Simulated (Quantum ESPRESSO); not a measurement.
# Angle-resolved view of monolayer GeS, strain -4 %, part 2 of 3

Wanted: the bands by layer, the work function or ionisation potential, and valence spectra of monolayer GeS, strain -4 %.

Quantum ESPRESSO 7.5; DFT, PBEsol, plane waves, ultrasoft GBRV pseudopotentials, scalar-relativistic.

So far, gap on the k-mesh (eV): step 3 (relaxation) 1.11; step 4 (self-consistent run) 1.01.

## Step 6: Projected DOS and spectra

File projwfc.in:

```
&projwfc
  prefix = 'pes'
  outdir = './tmp'
  filpdos = 'pes'
  ngauss = 0
  degauss = 0.00882
  DeltaE = 0.05
  Emin = -30.11
  Emax = 11.89
/
```

Started as:

```bash
$ OMP_NUM_THREADS=1 mpirun -n 4 projwfc.x -in projwfc.in > projwfc.out
```

Run time: 1.2 s. Hardware: 4 MPI ranks of Arm Neoverse V1, shared host; 4.7 s of CPU time.

This step gave:

```
gap from the DOS mesh                          : 1.01 eV
share of occupied states in no projected shell : 0.0043 of the occupied states in the window
```

The DOS has structure finer than the step of the table below, so its rows give means over 1 eV, whole bins alone (the curve runs from -24.8 to 4.77 eV). Peaks (eV: height): total -24.4: 83.7; S 3p -4.5: 2.1, -4.0: 2.44, -3.1: 2.47, -2.7: 2.66; Ge 4p 2.1: 2.31, 2.5: 1.91, 3.3: 3.42, 4.3: 2.73; Ge 4s -8.5: 2.29, -7.6: 1.17, -1.4: 0.606, -0.7: 0.695; S 3s -14.3: 0.982, -13.7: 1.17, -13.0: 3.1, -7.6: 0.421.

DOS against E, zero at the valence-band maximum; means over each step; values in states/eV/cell:

```
E (eV)    total     S 3p   Ge 4p   Ge 4s     S 3s    Ge 3d
   -24     13.6  0.00468  8.6e-4  6.7e-5  0.00357     13.6
   -23        0        0       0       0        0        0
   -22        0        0       0       0        0        0
   -21        0        0       0       0        0        0
   -20        0        0       0       0        0        0
   -19        0        0       0       0        0        0
   -18        0        0       0       0        0        0
   -17        0        0       0       0        0        0
   -16        0        0       0       0        0        0
   -15    0.456   0.0139  0.0650   0.111    0.265   1.0e-4
   -14     1.13   0.0428   0.225   0.166    0.693  0.00105
   -13     2.41   0.0338   0.374   0.141     1.85  0.00531
   -12  0.00330   1.4e-5  5.5e-4  4.5e-5  0.00267        0
   -11        0        0       0       0        0        0
   -10        0        0       0       0        0        0
    -9     1.09    0.386  0.0364   0.612   0.0530   3.1e-4
    -8     2.09    0.684  0.0919    1.10    0.205   7.1e-4
    -7    0.382    0.127  0.0132   0.163   0.0774   1.8e-4
    -6    0.680    0.308   0.145   0.143   0.0795   2.5e-4
    -5     1.65    0.916   0.506   0.155   0.0542   8.4e-4
    -4     2.71     1.73   0.785   0.111   0.0471  0.00169
    -3     2.66     1.98   0.549  0.0578   0.0460  0.00174
    -2     2.02     1.23   0.466   0.282   0.0161   8.1e-4
    -1     2.29     1.13   0.586   0.496   0.0383   5.5e-4
     0    0.427    0.235  0.0805  0.0955  0.00744   1.4e-4
     1    0.567   0.0574   0.421  0.0151   0.0456        0
     2     2.18    0.359    1.44  0.0680    0.166   2.6e-4
     3     3.23    0.646    1.96  0.0878    0.143   3.6e-4
     4     2.91    0.699    1.50  0.0649   0.0710   2.9e-4
```

Sums over each group's atoms; a table of it gives point samples, which can step over narrow peaks. DOS of the group against E, zero at the valence-band maximum; 7 of 10 lines; values in states/eV:

```
E (eV)  layer 1: S 3p  layer 2: S 3p  layer 1: Ge 4p  layer 2: Ge 4p  layer 1: Ge 4s  layer 2: Ge 4s  layer 1: S 3s
   -16              0              0               0               0               0               0              0
   -15        0.00802        0.00802          0.0374          0.0374          0.0834          0.0834          0.183
   -14         0.0163         0.0163          0.0852          0.0852          0.0607          0.0607          0.262
   -13         0.0263         0.0263           0.269           0.269           0.121           0.121           1.48
   -12              0              0               0               0               0               0              0
   -11              0              0               0               0               0               0              0
   -10              0              0               0               0               0               0              0
    -9          0.100          0.100         0.00724         0.00724           0.155           0.155        0.00689
    -8          0.179          0.179          0.0328          0.0328           0.321           0.321         0.0463
    -7        0.00213        0.00213          1.4e-4          1.4e-4         0.00277         0.00277        0.00147
    -6         0.0443         0.0443          0.0209          0.0209          0.0212          0.0212         0.0120
    -5          0.400          0.400           0.219           0.219          0.0323          0.0323         0.0116
    -4           1.06           1.06           0.478           0.478          0.0680          0.0680         0.0290
    -3          0.864          0.864           0.264           0.264          0.0451          0.0451         0.0252
    -2          0.673          0.673           0.289           0.289           0.185           0.185        0.00451
    -1          0.472          0.472           0.229           0.229           0.210           0.210         0.0150
     0         0.0918         0.0918          0.0221          0.0221          0.0379          0.0379        0.00351
     1         0.0158         0.0158           0.165           0.165         0.00423         0.00423         0.0235
     2          0.224          0.224           0.932           0.932          0.0508          0.0508          0.103
     3          0.242          0.242           0.720           0.720          0.0256          0.0256         0.0586
     4          0.187          0.187           0.419           0.419          0.0155          0.0155         0.0165
```

Simulated valence spectra by photon energy, shown to 13 eV, since a deeper line would dwarf them at some energies; the 100 % can be that line's tail at the edge; this run's widths, added to any smearing of the DOS itself: Gaussian 0.45 eV, Lorentzian 0.2 eV plus 0.05 an eV of depth. Table of intensity by binding energy, zero at the valence-band maximum; values in % of the maximum within 13 eV:

```
binding energy (eV)  21.2 eV  40.8 eV  1486.7 eV  5950 eV  8047.8 eV
               -1.0     2.26     3.04       3.00     1.99       1.82
               -0.5     4.30     5.38       4.85     3.70       3.45
                0.0     15.2     18.0       14.9     13.4       12.7
                0.5     50.8     57.6       46.2     42.8       40.7
                1.0     63.4     71.9       59.5     56.2       53.4
                1.5     62.0     69.1       57.1     53.1       50.3
                2.0     70.0     73.8       52.5     41.7       38.5
                2.5     92.9     93.6       54.2     31.0       26.6
                3.0     97.3     97.1       56.2     30.5       25.6
                3.5     84.3     83.7       50.9     28.8       24.2
                4.0     93.1     92.9       59.1     35.9       30.8
                4.5     80.4     82.1       55.9     38.0       33.6
                5.0     52.7     55.9       40.4     29.2       26.2
                5.5     37.4     42.5       32.9     25.5       23.2
                6.0     20.8     29.3       26.3     24.4       23.0
                6.5     13.9     26.8       27.7     29.7       28.8
                7.0     11.5     24.7       27.2     30.9       30.2
                7.5     19.2     43.0       48.9     59.6       58.9
                8.0     25.6     56.4       66.6     85.1       84.8
                8.5     29.3     62.4       74.8     97.8       97.8
                9.0     16.2     34.9       42.1     53.3       53.2
                9.5     5.77     14.3       17.8     19.7       19.4
               10.0     2.78     9.14       11.7     11.0       10.5
               10.5     1.75     8.31       10.7     9.05       8.48
               11.0     1.24     9.47       12.0     9.78       9.01
               11.5        -     13.3       16.2     13.5       12.4
               12.0        -     24.5       28.3     25.2       22.9
               12.5        -     58.0       64.0     60.2       54.9
```

Maxima picked by a test of local sharpness, so broad peaks and shoulders can be missing; peaks within 0.45 eV of a curve's cut are left out. Valence peaks, by row:

```
photon energy (eV)  binding energy (eV)  height (% of the maximum within 13 eV)  main shell  its share (%)
              21.2                8.401                                   29.85        S 3p          91.42
              21.2                4.101                                   94.12        S 3p          76.61
              21.2                2.751                                     100        S 3p          84.62
              21.2               0.8006                                   66.29        S 3p          76.03
              40.8                 24.4                                   458.6       Ge 3d          99.85
              40.8                13.05                                   92.79        S 3s          86.89
              40.8                8.401                                   63.93        S 3p          42.04
              40.8                4.101                                   94.01        S 3p           75.5
              40.8                2.751                                     100        S 3p           83.3
              40.8               0.8506                                   74.79        S 3p             66
              1487                 24.4                                    1126       Ge 3d          99.95
              1487                13.05                                   101.5        S 3s          81.51
              1487                8.401                                   76.52       Ge 4s          66.86
              1487                6.401                                   27.98       Ge 4s          40.69
              1487                4.151                                   60.49        S 3p          47.81
              1487                2.801                                   56.85        S 3p          59.75
              1487               0.8506                                   60.98       Ge 4s          38.44
              5950                 24.4                                   175.5       Ge 3d          99.67
              5950                13.05                                   97.67        S 3s           83.4
              5950                8.401                                     100       Ge 4s          85.43
              5950                6.451                                   29.77       Ge 4s           64.7
              5950                4.351                                   38.57       Ge 4s          36.78
              5950               0.8506                                   57.09       Ge 4s          68.55
              8048                 24.4                                   103.5       Ge 3d          99.48
              8048                13.05                                   89.22        S 3s          82.92
              8048                8.401                                     100       Ge 4s          87.73
              8048                6.501                                   28.82       Ge 4s           69.2
              8048                4.451                                   33.83       Ge 4s          45.58
              8048               0.8506                                   54.25       Ge 4s          74.09
```

The intensity has structure finer than the step of the table below, so its rows give means over 2 eV, whole bins alone (the curve runs from -24.8 to 1.47 eV). Peaks (eV: height): Ge K-beta valence -13.3: 31.7, -3.8: 100.0; Ge K-beta valence, E along x -13.2: 35.6, -3.8: 102; Ge K-beta valence, E along y -13.4: 33.6, -4.0: 98.9; Ge K-beta valence, E along z -13.3: 26.1, -1.4: 109; Ge L3-N1 -8.3: 99.8, -1.1: 49.0.

Shapes are the site's partial DOS without matrix elements, which overweights lines from ligand s bands. Table of intensity by emission energy less the core level's binding energy, zero at the valence-band maximum; means over each step; 7 of 10 lines; values in % of the unpolarised maximum:

```
emission energy less the core level's binding energy (eV)  Ge K-beta valence  Ge K-beta valence, E along x  Ge K-beta valence, E along y  Ge K-beta valence, E along z  Ge L3-N1  S K-beta  S K-beta, E along x
                                                      -22               1.57                          1.60                          1.66                          1.45     0.576     0.249                0.250
                                                      -20               2.35                          2.40                          2.50                          2.16     0.880     0.310                0.311
                                                      -18               4.24                          4.32                          4.52                          3.89      1.65     0.440                0.441
                                                      -16               10.9                          11.0                          11.7                          10.1      5.80     0.867                0.837
                                                      -14               27.2                          29.2                          29.3                          23.1      15.9      2.26                 2.24
                                                      -12               21.2                          24.7                          21.3                          17.7      9.90      2.16                 2.22
                                                      -10               13.4                          14.4                          14.7                          11.0      24.6      7.03                 7.60
                                                       -8               21.5                          23.0                          24.9                          16.7      78.2      25.6                 27.9
                                                       -6               50.0                          55.4                          55.5                          39.1      28.0      28.6                 30.4
                                                       -4               95.1                          97.6                          95.6                          92.1      19.3      80.8                 74.7
                                                       -2               86.6                          67.6                          88.7                           104      34.5      76.4                 80.7
                                                        0               44.3                          25.0                          44.7                          63.3      23.4      27.5                 19.4
```

Sums over each group's atoms; left-over states aren't shared out by site. Site centres, by row:

```
  group  element  shell  occupied states  centre of occupied part (eV)  centre up to the window's top (eV)
layer 1       Ge     3d            9.998                        -24.44                              -24.44
layer 1       Ge     4s            1.814                        -6.748                              -6.117
layer 1       Ge     4p            1.962                        -5.062                             -0.1924
layer 1        S     3s            1.723                         -12.1                              -10.41
layer 1        S     3p            4.413                         -3.86                              -2.529
layer 2        S     3s            1.723                         -12.1                              -10.41
layer 2        S     3p            4.413                         -3.86                              -2.529
layer 2       Ge     3d            9.998                        -24.44                              -24.44
layer 2       Ge     4s            1.814                        -6.748                              -6.117
layer 2       Ge     4p            1.962                        -5.062                             -0.1924
```

Window up to 4.8 eV. Shell moments, by row:

```
element  shell  occupied states an atom  centre of occupied part (eV)  rms width of occupied part (eV)  centre up to the window's top (eV)  rms width up to the window's top (eV)
     Ge     3d                    9.998                        -24.44                           0.4477                              -24.44                                 0.4908
     Ge     4s                    1.814                        -6.748                            3.913                              -6.117                                  4.488
     Ge     4p                    1.962                        -5.062                            4.193                             -0.1924                                  4.861
      S     3s                    1.723                         -12.1                            3.091                              -10.41                                  5.545
      S     3p                    4.413                         -3.86                             2.51                              -2.529                                  3.629
```

Shapes are the site's partial DOS without matrix elements, which overweights lines from ligand s bands. Emission peaks, by row:

```
                        line  energy (eV)  height (%)
           Ge K-beta valence        -13.3       31.66
           Ge K-beta valence       -3.851         100
Ge K-beta valence, E along x        -13.2        35.6
Ge K-beta valence, E along x       -3.801       102.5
Ge K-beta valence, E along y       -13.45       33.59
Ge K-beta valence, E along y       -4.001       98.96
Ge K-beta valence, E along z       -13.35       26.13
Ge K-beta valence, E along z       -3.801        98.7
Ge K-beta valence, E along z       -1.451       108.7
                    Ge L3-N1       -8.351         100
                    Ge L3-N1       -4.651       22.95
                    Ge L3-N1       -1.101       49.02
                    S K-beta       -8.351        31.5
                    S K-beta       -4.001       87.18
                    S K-beta       -2.751         100
                    S K-beta      -0.8506        59.2
         S K-beta, E along x       -8.351       34.65
         S K-beta, E along x       -2.801       99.48
         S K-beta, E along x       -1.951        86.5
         S K-beta, E along y       -8.401       32.44
         S K-beta, E along y       -4.101        86.8
         S K-beta, E along y       -2.701        98.4
         S K-beta, E along y      -0.8006       55.51
         S K-beta, E along z       -8.351       27.45
         S K-beta, E along z       -3.951       99.55
         S K-beta, E along z       -3.051       105.4
         S K-beta, E along z      -0.8006       76.03
                      S L2,3          -13         100
                      S L2,3       -7.651       14.37
                      S L2,3       -6.351       8.829
                      S L2,3       -5.451       5.271
```

The spectra weight each projected shell by its atomic cross section (Dirac–Hartree–Slater) and angular factor, for unpolarised light with the analyser at 54.7° from the beam. Broadening, on top of any smearing of the DOS itself: a Gaussian of 0.45 eV and a Lorentzian of 0.2 eV plus 0.05 times the binding energy (full widths). Each atom is damped by exp[−depth/(λ cos θ)], θ = 0° from the normal, λ from the universal curve. Curves are cut 10 eV under the photon energy, above any shell that the free atom's threshold puts out of reach, or at the lower edge of the window: 11.2 eV at 21.2 eV, 24.9 eV at 40.8 eV, 24.9 eV at 1486.7 eV, 24.9 eV at 5950 eV and 24.9 eV at 8047.8 eV. Dipole terms alone, which is rough above 3 keV; no background, satellites or final-state effects.

Share of each shell in the spectrum's area (%), by photon energy:

```
shell  21.2 eV  40.8 eV  1486.7 eV  5950 eV  8047.8 eV
Ge 3d      0.0     47.3       71.8     29.0       20.4
Ge 4s      0.1      6.1        7.8     33.9       41.5
Ge 4p     20.3      5.4        4.1      7.5        7.2
 S 3s      0.0     15.3        9.7     24.9       27.0
 S 3p     79.7     25.8        6.5      4.8        3.9
```

Cross sections used, in Mb an electron:

```
shell  21.2 eV  40.8 eV  1486.7 eV  5950 eV  8047.8 eV
Ge 3d        -     0.17     0.0019   1.0e-5     3.0e-6
Ge 4s   0.0022    0.078     7.4e-4   4.3e-5     2.2e-5
Ge 4p     0.73    0.064     3.6e-4   8.9e-6     3.5e-6
 S 3s        -     0.21     9.8e-4   3.4e-5     1.5e-5
 S 3p      1.1     0.14     2.5e-4   2.5e-6     8.4e-7
```

(Continued in part 3 of 3.)

[Logs are printed without paths, hosts, clocks, repeated set-up lines and the standing remarks that a program may print on its own settings, such as how far it seeks lower states.]

[Hosts, paths, dates, database ids (printed as entryN), source tags and the programs' standing remarks are cut or masked in the printed files.]

[Maps of the electrostatic potential energy from the unnamed code leave out the sawtooth potential of an applied field or a dipole correction, so their vacuum need not be flat; work functions include it.]
